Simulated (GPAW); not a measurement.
Consider NaHO (P2_1).

```xyz
6
Lattice="3.4259 0.0000 0.0000 0.0000 3.3464 0.0000 -1.5746 0.0000 5.0557" Properties=species:S:1:pos:R:3 pbc="T T T"
Na    1.7862    0.9926    3.5106
Na    0.0651    2.6658    1.5451
O     1.7984    0.9163    1.2069
O     0.0528    2.5895    3.8488
H     1.7336    1.4375    0.3870
H     0.1177    3.1107    4.6687
```

Absorber: atom 3, with 1 H at 0.97 Å, 3 Na at 2.30 to 2.38 Å and 2 Na at 2.46 to 2.49 Å (6-fold, site symmetry 1). Method: GPAW, LDA, full core hole (charged cell), 12-atom cell with 4.8 Å between holes, 5×5×5 k points, dipole transitions, Gaussian full width 0.9 eV up to 4 eV, rising linearly to 3.5 eV at 25 eV.

Q: Where do the maxima of the O K edge fall?

Main maxima up to 24 eV above the zero (height): 5.8 eV (2.49), 13.5 eV (0.90) and 20.3 eV (1.04). A K edge sees empty p states on the absorber. The total-energy difference plus the lowest empty eigenvalue puts the zero at 534.96 eV. One term is added: -8.83 eV, since the hole is spin-paired here and a spin-polarised one costs that much less in the free atom (computed apart). The photon energy is then 526.13 eV. The functional and the charged cell's background leave an error in such absolute values: in the free atom LDA prices this hole 4.1 eV below PBE (computed apart), and PBE is itself good to a few eV.

The O K spectrum (energy from the lowest empty level; intensity scaled to a mean of 1 over the first 20 eV; polarised curves are means over the symmetry-equivalent atoms):

```csv
E (eV),isotropic,ε ∥ x,ε ∥ y,ε ∥ z
-2.0,0.00,0.00,0.00,0.00
-1.4,0.00,0.00,0.00,0.00
-0.8,0.00,0.00,0.00,0.00
-0.2,0.01,0.00,0.01,0.02
0.4,0.08,0.03,0.06,0.14
1.0,0.22,0.08,0.16,0.43
1.6,0.55,0.19,0.41,1.05
2.2,0.89,0.24,0.67,1.77
2.8,0.88,0.49,0.86,1.30
3.4,1.37,1.19,1.51,1.41
4.0,1.82,1.60,1.55,2.30
4.6,2.27,1.77,1.87,3.17
5.2,2.27,1.23,2.16,3.43
5.8,2.49,1.28,2.99,3.19
6.4,2.15,1.43,2.67,2.35
7.0,1.54,1.29,1.79,1.56
7.6,1.15,1.10,1.35,1.01
8.2,0.82,0.80,1.02,0.64
8.8,0.62,0.54,0.81,0.51
9.4,0.60,0.54,0.72,0.55
10.0,0.61,0.68,0.52,0.63
10.6,0.65,0.86,0.39,0.72
11.2,0.69,0.96,0.39,0.73
11.8,0.73,0.99,0.46,0.73
12.4,0.80,1.00,0.59,0.80
13.0,0.87,0.95,0.75,0.92
13.6,0.90,0.84,0.86,1.01
14.2,0.87,0.73,0.87,1.01
14.8,0.81,0.66,0.81,0.96
15.4,0.76,0.65,0.73,0.89
16.0,0.72,0.68,0.65,0.81
16.6,0.69,0.74,0.60,0.73
17.2,0.70,0.82,0.60,0.67
17.8,0.75,0.93,0.68,0.65
18.4,0.84,1.03,0.81,0.69
19.0,0.94,1.10,0.95,0.78
19.6,1.01,1.12,1.03,0.89
20.2,1.04,1.09,1.05,1.00
20.8,1.03,1.02,1.00,1.07
21.4,0.99,0.92,0.95,1.10
22.0,0.94,0.82,0.90,1.10
22.6,0.90,0.73,0.88,1.09
23.2,0.87,0.67,0.85,1.09
23.8,0.85,0.64,0.83,1.08
24.4,0.83,0.63,0.80,1.07
25.0,0.81,0.63,0.76,1.03
25.6,0.77,0.62,0.71,0.97
26.2,0.71,0.59,0.65,0.89
26.8,0.64,0.55,0.59,0.79
27.4,0.58,0.49,0.55,0.70
28.0,0.54,0.45,0.54,0.61
28.6,0.52,0.44,0.56,0.55
29.2,0.52,0.44,0.61,0.52
29.8,0.55,0.47,0.66,0.51
30.4,0.58,0.50,0.71,0.53
31.0,0.61,0.53,0.74,0.56
31.6,0.63,0.55,0.75,0.58
```

The holes are only 4.8 Å apart, so the shape is probably not converged with cell size; no larger cell was run here. The mesh is coarse (0.27 Å⁻¹ between points), so small maxima may be mesh ripples. The structure is a computed Materials Project entry and may be a hypothetical form.

Run times and hardware (GPAW, LDA, NaHO, cutoff 500 eV), all on 4 MPI ranks of AMD EPYC 7R43 (Zen 3), shared host:

| run | atoms | k-mesh | spectrum's k-mesh | empty bands | core hole | wall time |
| --- | --- | --- | --- | --- | --- | --- |
| SCF | 6 | 8×7×5 | – | – | – | 18 s |
| core-level spectrum | 12 | 4×4×4 | 5×5×5 | 72 | FCH | 89 s |

[Banner, clock and machine lines of the logs are left out without a mark of their own.]

[Logs are printed without paths, hosts, clocks, repeated set-up lines and the standing remarks that a program may print on its own settings, such as how far it seeks lower states.]

[Hosts, paths, dates, database ids (printed as entryN), source tags and the programs' standing remarks are cut or masked in the printed files.]

[Lists of maxima count a maximum above −3 eV only where it reaches 4 % of the highest in the window and stands out from its surroundings by 2 % of it (1.5 % where it reaches 55 %); shoulders and weaker maxima are passed over, and of the rest the first, up to two pre-edge ones and the few strongest are named.]
